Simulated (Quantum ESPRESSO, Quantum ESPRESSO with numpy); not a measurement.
# Cu2O (Cuprite): band edges, effective masses and transport

How do electrons and holes move in Cu2O (Cuprite)? Find the band edges, their curvature and the transport coefficients against doping.

Method: DFT PBEsol, scalar-relativistic, plane waves, PseudoDojo norm-conserving pseudopotentials, in Quantum ESPRESSO 7.5.

The experiments to compare with:

For Cu2O, cuprite (literature value for bulk), “Importance of surface oxygen vacancies for ultrafast hot carrier relaxation and transport in Cu2O” (2021, arxiv:2103.03167) quotes earlier work: band gap (direct band gap, experimental column) 2.17 eV; effective mass (electron mass at CBM (Gamma), isotropic) 0.99 m0 [A second experimental value, 0.98, is listed beside it].

Most raw output is cut from this account.

The database entry behind the starting cell differs from later determinations by our own check (0.1 to 0.3 % short, probably kX units), so it need not match the best structure at ambient conditions.

In doubt: a PseudoDojo file used here is known to give poor structures and forces, which bears on pressures, cells, forces and phonons.

### 1. Starting point

It takes space group Pn-3m (No. 224, cubic). Conventional cell: a = 4.260 Å, b = 4.260 Å, c = 4.260 Å, α = 90.00°, β = 90.00°, γ = 90.00°. Nearest to Cu lie 2 O at 1.84 Å. Nearest to O lie 4 Cu at 1.84 Å. Farther neighbours and most contacts between anions are not listed.

Coordinates:

```cif
data_structure
_symmetry_space_group_name_H-M 'P 1'
_symmetry_Int_Tables_number 1
_cell_length_a 4.2600
_cell_length_b 4.2600
_cell_length_c 4.2600
_cell_angle_alpha 90.000
_cell_angle_beta 90.000
_cell_angle_gamma 90.000
_cell_volume 77.31
loop_
_atom_site_label
_atom_site_type_symbol
_atom_site_fract_x
_atom_site_fract_y
_atom_site_fract_z
_atom_site_occupancy
Cu1 Cu 0.25000 0.25000 0.25000 1
Cu2 Cu 0.25000 0.75000 0.75000 1
Cu3 Cu 0.75000 0.75000 0.25000 1
Cu4 Cu 0.75000 0.25000 0.75000 1
O5 O 0.00000 0.00000 0.00000 1
O6 O 0.50000 0.50000 0.50000 1
```

### 2. A first look on a coarse mesh

A coarse mesh with broad smearing shows cheaply whether there is a gap and how far the cell is from rest. The later settings follow from it.

The input, probe.in:

```
&CONTROL
  calculation = 'scf'
  prefix      = 'x'
  outdir      = './tmp'
  pseudo_dir  = './pseudo'
  tprnfor     = .true.
  tstress     = .true.
  verbosity   = 'high'
/
&SYSTEM
  ibrav       = 0
  nat         = 6
  ntyp        = 2
  ecutwfc     = 92.0
  occupations = 'smearing'
  smearing    = 'gaussian'
  degauss     = 0.01
/
&ELECTRONS
  conv_thr         = 1.0d-07
  mixing_beta      = 0.7
  electron_maxstep = 100
/
ATOMIC_SPECIES
 Cu     63.5460  Cu.upf
 O      15.9990  O.upf
CELL_PARAMETERS angstrom
     4.260000000    0.000000000    0.000000000
     0.000000000    4.260000000    0.000000000
     0.000000000    0.000000000    4.260000000
ATOMIC_POSITIONS crystal
 Cu     0.250000000   0.250000000   0.250000000
 Cu     0.250000000   0.750000000   0.750000000
 Cu     0.750000000   0.750000000   0.250000000
 Cu     0.750000000   0.250000000   0.750000000
 O      0.000000000   0.000000000   0.000000000
 O      0.500000000   0.500000000   0.500000000
K_POINTS automatic
 4 4 4 0 0 0
```

On the command line:

```
$ OMP_NUM_THREADS=1 mpirun -n 4 pw.x -nk 4 -in probe.in > probe.out
```

Elapsed: 37 s, on 4 MPI ranks of Arm Neoverse N1, shared host; peak memory 0.14 GiB; 2.5 min of CPU time.

A gap read on the k-mesh alone can miss the band edges.

This step gave:

```
free energy                  : -21515.7867 eV
energy per atom              : -3585.9644 eV
volume per atom              : 12.88 Å³
gap on the ground-state mesh : 0.4637 eV
```

At this level the gap is 0.46 eV on the k-mesh of the self-consistent run, which can miss the band edges.

### 3. Ground state

The self-consistent density of the unstrained cell, on which its band runs build.

scf.in, as its differences from probe.in of step 2:

```diff
@@ -7,3 +7,2 @@
   tstress     = .true.
-  verbosity   = 'high'
 /
@@ -14,8 +13,7 @@
   ecutwfc     = 92.0
-  occupations = 'smearing'
-  smearing    = 'gaussian'
-  degauss     = 0.01
+  occupations = 'fixed'
+  nbnd        = 46
 /
 &ELECTRONS
-  conv_thr         = 1.0d-07
+  conv_thr         = 1.0d-12
   mixing_beta      = 0.7
@@ -38,2 +36,2 @@
 K_POINTS automatic
- 4 4 4 0 0 0
+ 8 8 8 0 0 0
```

On the command line:

```
$ OMP_NUM_THREADS=1 mpirun -n 4 pw.x -nk 4 -in scf.in > scf.out
```

The job ended after 2.4 min (4 MPI ranks; peak memory 0.17 GiB).

This step gave:

| Quantity | Value |
| --- | --- |
| free energy | -21515.8003 eV |
| energy per atom | -3585.9667 eV |
| gap on the ground-state mesh | 0.4634 eV |

### 4. Bands over the whole zone

A mesh of 12×12×12 points at fixed density shows where the extrema lie and feeds the interpolation.

nscf.in, as its differences from scf.in of step 3:

```diff
@@ -1,3 +1,4 @@
 &CONTROL
-  calculation = 'scf'
+  verbosity = 'high'
+  calculation = 'nscf'
   prefix      = 'x'
@@ -5,6 +6,5 @@
   pseudo_dir  = './pseudo'
-  tprnfor     = .true.
-  tstress     = .true.
 /
 &SYSTEM
+  nbnd = 56
   ibrav       = 0
@@ -14,5 +14,6 @@
   occupations = 'fixed'
-  nbnd        = 46
 /
 &ELECTRONS
+  diago_full_acc = .true.
+  diago_thr_init = 1.0d-9
   conv_thr         = 1.0d-12
@@ -36,2 +37,2 @@
 K_POINTS automatic
- 8 8 8 0 0 0
+ 12 12 12 0 0 0
```

On the command line:

```
$ OMP_NUM_THREADS=1 mpirun -n 4 pw.x -nk 4 -in nscf.in > nscf.out
```

Run time: 2.1 min. Hardware: 4 MPI ranks; peak memory 0.1 GiB.

Numbers from this step:

```
gap on the band mesh : 0.4634 eV
```

### 5. Curvature at the band edges

The curvature is taken from levels at small steps around each extremum, in 13 directions and at two step lengths.

bands.in, as its differences from nscf.in of step 4:

```diff
@@ -2,3 +2,3 @@
   verbosity = 'high'
-  calculation = 'nscf'
+  calculation = 'bands'
   prefix      = 'x'
@@ -36,3 +36,12 @@
  O      0.500000000   0.500000000   0.500000000
-K_POINTS automatic
- 12 12 12 0 0 0
+K_POINTS crystal
+ 159
+   0.000000000  0.000000000  0.000000000 1
+   0.005424000  0.000000000  0.000000000 1
+   0.000000000  0.005424000  0.000000000 1
+   0.000000000  0.000000000  0.005424000 1
+   0.003835348  0.003835348  0.000000000 1
+   0.003835348 -0.003835348  0.000000000 1
+   0.003835348  0.000000000  0.003835348 1
+   0.003835348  0.000000000 -0.003835348 1
+      [... 151 more points cut here ...]
```

On the command line:

```
$ OMP_NUM_THREADS=1 mpirun -n 4 pw.x -nk 4 -in bands.in > bands.out
```

Wall time 4.4 min (4 MPI ranks); peak memory 0.1 GiB.

This step gave:

```
gap                             : 0.4634 eV
least direct gap at the extrema : 0.4634 eV
```

Principal masses from central differences at 0.008 and 0.03 1/Å; none where several bands meet, where no mass tensor could be fitted or where the gap at the point is too small for a parabola; 0.04 and 0.08 1/Å away from Γ, extrapolated to zero step, since the plane-wave count jumps with k. Band extrema:

```csv
band,point,k1,k2,k3,valleys in the zone,degeneracy,E - E_VBM (eV),direct gap there (eV),m1 (m_e),m2 (m_e),m3 (m_e),DOS mass of one valley (m_e),conductivity mass (m_e),non-parabolicity (1/eV)
conduction,Γ,0,0,0,1,1,0.4634,0.4634,0.943,0.943,0.943,0.943,0.943,-
valence,Γ,0,0,0,1,3,0,0.4634,-,-,-,-,-,-
valence,R,0.5,0.5,0.5,1,3,-0.5384,2.878,-,-,-,-,-,-
```

Cartesian directions of the cell. Directional masses, by row:

```
      band  point  branch from the edge  offset from the edge (eV)  m along 100 (m_e)  m along 010 (m_e)  m along 001 (m_e)  m along 110 (m_e)  m along 101 (m_e)  m along 011 (m_e)  m along 111 (m_e)
conduction      Γ                     1                          0              0.943              0.943              0.943              0.943              0.943              0.943              0.943
   valence      Γ                     1                          0               3.17               3.17               3.17               3.17               3.17               3.17               2.97
   valence      Γ                     2                          0               3.17               3.17               3.17              0.458              0.458              0.458              0.249
   valence      Γ                     3                          0               0.13               0.13               0.13              0.171              0.171              0.171              0.249
   valence      R                     1                          0               12.6               12.6               12.6               14.4               14.4               14.4               2.21
   valence      R                     2                          0              0.822              0.822              0.822               0.82               0.82               0.82               2.21
   valence      R                     3                          0              0.822              0.822              0.822              0.817              0.817              0.817              0.622
```

The band alignment (eV, zero at the valence-band maximum):

```
              energy (eV)
conduction Γ         0.46
   valence Γ         0.00
   valence Γ         0.00
   valence Γ         0.00
   valence R        -0.54
   valence R        -0.54
   valence R        -0.54
```

The refined gap is 0.463 eV, within a few meV of the value on the ground-state mesh. The valence top is threefold here, which spin–orbit coupling would split.

### 6. Transport from the interpolated bands

Boltzmann transport with one relaxation time: doping only moves the chemical potential, and τ drops out of the Seebeck and Hall coefficients.

This step: DFT PBEsol, scalar-relativistic, plane waves, PseudoDojo norm-conserving pseudopotentials (Quantum ESPRESSO with numpy post-processing).

This step gave:

```
hole density-of-states mass at 300 K     : 3.65 m_e, all valleys
electron density-of-states mass at 300 K : 0.955 m_e, all valleys; rough where light
gap used                                 : 0.4634 eV
```

Rigid bands, constant relaxation time; rows that the mesh does not resolve are left out; x, y and z agree. Transport, by row, the first 40 of 48 rows:

| T (K) | doping (cm^-3, + holes) | mu - E_VBM (eV) | S x (uV/K) | sigma/tau x (1/(Ω m s)) | kappa_e/tau x (W/(m K s)) | S² sigma/tau x (W/(m K² s)) | R_H, B along z (cm³/C) | Lorenz number (1e-8 V²/K²) | conductivity mass (m_e) | minority/majority carriers | mean S with tau ~ 1/DOS (uV/K) |
| --- | --- | --- | --- | --- | --- | --- | --- | --- | --- | --- | --- |
| 300 | -1.00e21 | 0.8339 | -29.3 | 2.71e19 | 1.96e14 | 2.33e10 | -0.00625 | 2.42 | 1.04 | 1.70e-15 | -17.1 |
| 300 | -3.00e20 | 0.6314 | -60.7 | 8.72e18 | 5.98e13 | 3.21e10 | -0.0208 | 2.29 | 0.97 | 1.40e-11 | -39.3 |
| 300 | -1.00e20 | 0.538 | -117 | 2.97e18 | 1.85e13 | 4.06e10 | -0.0624 | 2.07 | 0.949 | 1.60e-9 | -86.4 |
| 300 | -3.00e19 | 0.4813 | -202.9 | 8.91e17 | 5.13e12 | 3.67e10 | -0.208 | 1.92 | 0.949 | 4.80e-8 | -165.3 |
| 300 | -1.00e19 | 0.4453 | -291.9 | 2.97e17 | 1.66e12 | 2.53e10 | -0.623 | 1.86 | 0.95 | 5.80e-7 | -250.6 |
| 300 | -3.00e18 | 0.4114 | -393.6 | 8.90e16 | 4.91e11 | 1.38e10 | -2.08 | 1.84 | 0.95 | 7.10e-6 | -350.7 |
| 300 | -1.00e18 | 0.3823 | -487.6 | 2.96e16 | 1.64e11 | 7.05e9 | -6.22 | 1.85 | 0.95 | 6.60e-5 | -444.3 |
| 300 | -1.00e17 | 0.3226 | -677.2 | 3.00e15 | 3.06e10 | 1.37e9 | -61 | 3.4 | 0.947 | 0.0066 | -640.5 |
| 300 | 1.00e17 | 0.1928 | 826.5 | 1.87e15 | 3.31e10 | 1.28e9 | 122 | 5.9 | 1.52 | 0.0066 | 669.4 |
| 300 | 1.00e18 | 0.1334 | 649.3 | 1.84e16 | 1.05e11 | 7.75e9 | 12.7 | 1.9 | 1.53 | 6.70e-5 | 598.5 |
| 300 | 3.00e18 | 0.1049 | 554.9 | 5.51e16 | 3.08e11 | 1.70e10 | 4.22 | 1.86 | 1.53 | 7.40e-6 | 505.2 |
| 300 | 1.00e19 | 0.0734 | 451.6 | 1.84e17 | 1.03e12 | 3.75e10 | 1.27 | 1.86 | 1.53 | 6.60e-7 | 402.1 |
| 300 | 3.00e19 | 0.0439 | 358 | 5.50e17 | 3.09e12 | 7.05e10 | 0.422 | 1.87 | 1.54 | 7.00e-8 | 309 |
| 300 | 1.00e20 | 0.0088 | 258.1 | 1.82e18 | 1.04e13 | 1.21e11 | 0.126 | 1.91 | 1.55 | 5.40e-9 | 210.2 |
| 300 | 3.00e20 | -0.0303 | 173.8 | 5.38e18 | 3.22e13 | 1.62e11 | 0.0411 | 1.99 | 1.57 | 4.00e-10 | 128.9 |
| 300 | 1.00e21 | -0.0949 | 97.9 | 1.73e19 | 1.10e14 | 1.65e11 | 0.0109 | 2.13 | 1.63 | 9.80e-12 | 61.3 |
| 600 | -1.00e21 | 0.8281 | -57.8 | 2.70e19 | 3.77e14 | 9.03e10 | -0.00625 | 2.32 | 1.04 | 5.50e-8 | -34.6 |
| 600 | -3.00e20 | 0.6188 | -113 | 8.59e18 | 1.09e14 | 1.10e11 | -0.0208 | 2.11 | 0.984 | 1.10e-5 | -79 |
| 600 | -1.00e20 | 0.5117 | -188.3 | 2.92e18 | 3.44e13 | 1.04e11 | -0.0624 | 1.96 | 0.965 | 2.50e-4 | -148.7 |
| 600 | -3.00e19 | 0.4309 | -281.8 | 8.86e17 | 1.17e13 | 7.04e10 | -0.206 | 2.19 | 0.958 | 0.004 | -241.4 |
| 600 | -1.00e19 | 0.3704 | -349 | 3.12e17 | 8.97e12 | 3.80e10 | -0.563 | 4.8 | - | 0.037 | -327 |
| 600 | -3.00e18 | 0.3197 | -301.3 | 1.36e17 | 1.46e13 | 1.23e10 | -0.996 | 17.8 | - | 0.26 | -389.2 |
| 600 | -1.00e18 | 0.2968 | -178.9 | 1.04e17 | 1.83e13 | 3.32e9 | -0.822 | 29.5 | - | 0.62 | -397.7 |
| 600 | -1.00e17 | 0.2855 | -87.2 | 9.56e16 | 1.98e13 | 7.27e8 | -0.533 | 34.5 | - | 0.95 | -390.8 |
| 600 | 1.00e17 | 0.2829 | -64.3 | 9.44e16 | 2.00e13 | 3.91e8 | -0.45 | 35.3 | - | 0.95 | -387.8 |
| 600 | 1.00e18 | 0.2716 | 43.7 | 9.16e16 | 2.06e13 | 1.75e8 | -0.0313 | 37.4 | - | 0.62 | -366.4 |
| 600 | 3.00e18 | 0.249 | 254.4 | 9.92e16 | 1.92e13 | 6.42e9 | 0.753 | 32.2 | - | 0.26 | -272.7 |
| 600 | 1.00e19 | 0.1998 | 466.3 | 1.88e17 | 1.15e13 | 4.10e10 | 0.882 | 10.2 | - | 0.039 | 120.7 |
| 600 | 3.00e19 | 0.1441 | 440.9 | 5.15e17 | 8.89e12 | 1.00e11 | 0.362 | 2.88 | 1.65 | 0.0046 | 332.7 |
| 600 | 1.00e20 | 0.0796 | 347.4 | 1.69e18 | 1.90e13 | 2.04e11 | 0.11 | 1.87 | 1.67 | 4.00e-4 | 286.7 |
| 600 | 3.00e20 | 0.0158 | 257.2 | 5.01e18 | 5.42e13 | 3.31e11 | 0.036 | 1.8 | 1.69 | 3.80e-5 | 202 |
| 600 | 1.00e21 | -0.0694 | 164.9 | 1.61e19 | 1.80e14 | 4.37e11 | 0.00992 | 1.86 | 1.75 | 2.20e-6 | 112.9 |
| 900 | -1.00e21 | 0.8178 | -84.6 | 2.69e19 | 5.43e14 | 1.93e11 | -0.00628 | 2.24 | 1.05 | 2.60e-5 | -52.1 |
| 900 | -3.00e20 | 0.5965 | -153.2 | 8.47e18 | 1.61e14 | 1.99e11 | -0.0208 | 2.11 | 0.999 | 0.0015 | -113.1 |
| 900 | -1.00e20 | 0.4716 | -224 | 2.96e18 | 7.89e13 | 1.49e11 | -0.0592 | 2.96 | 0.972 | 0.022 | -189.1 |
| 900 | -3.00e19 | 0.3795 | -229.2 | 1.19e18 | 1.00e14 | 6.24e10 | -0.125 | 9.39 | - | 0.2 | -260.3 |
| 900 | -1.00e19 | 0.3374 | -147.4 | 8.44e17 | 1.31e14 | 1.83e10 | -0.123 | 17.2 | - | 0.56 | -282.9 |
| 900 | -3.00e18 | 0.3212 | -90.6 | 7.72e17 | 1.42e14 | 6.34e9 | -0.1 | 20.4 | - | 0.84 | -285.4 |
| 900 | -1.00e18 | 0.3165 | -71.8 | 7.56e17 | 1.44e14 | 3.90e9 | -0.0911 | 21.2 | - | 0.94 | -285.1 |
| 900 | -1.00e17 | 0.3144 | -63 | 7.50e17 | 1.45e14 | 2.98e9 | -0.0866 | 21.5 | - | 0.99 | -284.7 |

Mean of the diagonal. The Seebeck coefficient by p-type doping:

```
p-type doping (cm^-3)  300 K (μV/K)  600 K (μV/K)  900 K (μV/K)
               1.0e17           826         -64.3           -61
               1.0e18           649          43.7           -52
               3.0e18           555           254         -31.5
               1.0e19           452           466          42.9
               3.0e19           358           441           219
               1.0e20           258           347           351
               3.0e20           174           257           302
               1.0e21          97.9           165           210
```

The density of states has structure finer than the step of the table below, so its rows give means over 0.1 eV, whole bins alone (the curve runs from -1.5 to 1.96 eV). Peaks (eV: height): -1.20: 12.5, -0.58: 18.1, 1.86: 3.60.

Table of density of states by energy, zero at the valence-band maximum; means over each step:

| energy (eV) | density of states (states/eV/cell) |
| --- | --- |
| -1.4 | 9.28 |
| -1.3 | 8.45 |
| -1.2 | 10.8 |
| -1.1 | 5.12 |
| -1.0 | 3.82 |
| -0.9 | 2.73 |
| -0.8 | 3.31 |
| -0.7 | 5.87 |
| -0.6 | 12.9 |
| -0.5 | 7.64 |
| -0.4 | 5.03 |
| -0.3 | 2.98 |
| -0.2 | 1.93 |
| -0.1 | 1.16 |
| 0.0 | 0.270 |
| 0.1 | 0 |
| 0.2 | 0 |
| 0.3 | 0 |
| 0.4 | 3.5e-4 |
| 0.5 | 0.0829 |
| 0.6 | 0.181 |
| 0.7 | 0.249 |
| 0.8 | 0.307 |
| 0.9 | 0.366 |
| 1.0 | 0.413 |
| 1.1 | 0.471 |
| 1.2 | 0.567 |
| 1.3 | 0.670 |
| 1.4 | 0.777 |
| 1.5 | 1.01 |
| 1.6 | 1.44 |
| 1.7 | 1.89 |
| 1.8 | 2.69 |
| 1.9 | 3.27 |

The hot, lightly doped rows show conduction by both carriers. Its onset is set by the gap, which a semilocal level does not get right.

Settings: bands on 12×12×12 points, 599 star functions (5 a point), sums on 77×77×77; no shift of the gap.

The thermal density-of-states mass of electrons, 0.95 mₑ, agrees with 0.94 mₑ from the curvature and the valley count.

### 7. Results

```json
{"gap": "0.463 eV, direct", "valence-band maximum": "Γ", "conduction-band minimum": "Γ", "electron masses (mₑ)": "0.943, 0.943, 0.943", "hole masses along [100], from the top branch down (mₑ)": "3.17, 3.17, 0.13", "hole masses along [111], from the top branch down (mₑ)": "2.97, 0.249, 0.249", "Seebeck coefficient at 300 K, n-type 1e19 cm⁻³ (x, y, z)": "-292, -292, -292 µV/K", "Seebeck coefficient at 300 K, p-type 1e19 cm⁻³ (x, y, z)": "452, 452, 452 µV/K"}
```

What this shows: Cu2O (Cuprite) has a direct gap of 0.46 eV at this level, from Γ to Γ, with conductivity masses of 0.94 mₑ (from the curvature) for electrons and 1.5 mₑ (thermal average) for holes. The conduction valley is nearly isotropic. The valence top is 3-fold degenerate, so holes have several branches whose masses depend on direction. At 1e20 cm⁻³ and 300 K the power factor over τ is larger for holes, by a factor of 3.0; equal relaxation times are assumed, which favours heavy bands. At low doping and high temperature, carriers excited across this gap cut the Seebeck coefficient and raise the Lorenz number. Semilocal functionals usually give gaps that are too small, and light masses that are too light along with them. Without spin–orbit coupling the valence top is threefold; the coupling would split off one band and change the heavy-hole masses.

Computed beside measured:

| quantity | measured | PBEsol PseudoDojo norm-conserving, Quantum ESPRESSO |
| --- | --- | --- |
| band gap (direct gap) (eV) | 2.17 | 0.46 (-1.71 eV) |
| effective mass (band mass at the minimum) (m_e) | 0.99 | 0.94 (-4.7 %) |

Measured values from arxiv:2103.03167 (2021).

How well it matches: The band gap is off by -1.71 eV: a clear miss. Local and semilocal functionals usually give gaps below the measured ones. Zero-point and thermal motion shift the measured gap. The effective mass is off by -4.7 %: good agreement.

[Launcher and loader lines and one remark on files are left out of these logs.]

[Logs are printed without paths, hosts, clocks, repeated set-up lines and the standing remarks that a program may print on its own settings, such as how far it seeks lower states.]

[Hosts, paths, dates, database ids (printed as entryN), source tags and the programs' standing remarks are cut or masked in the printed files.]
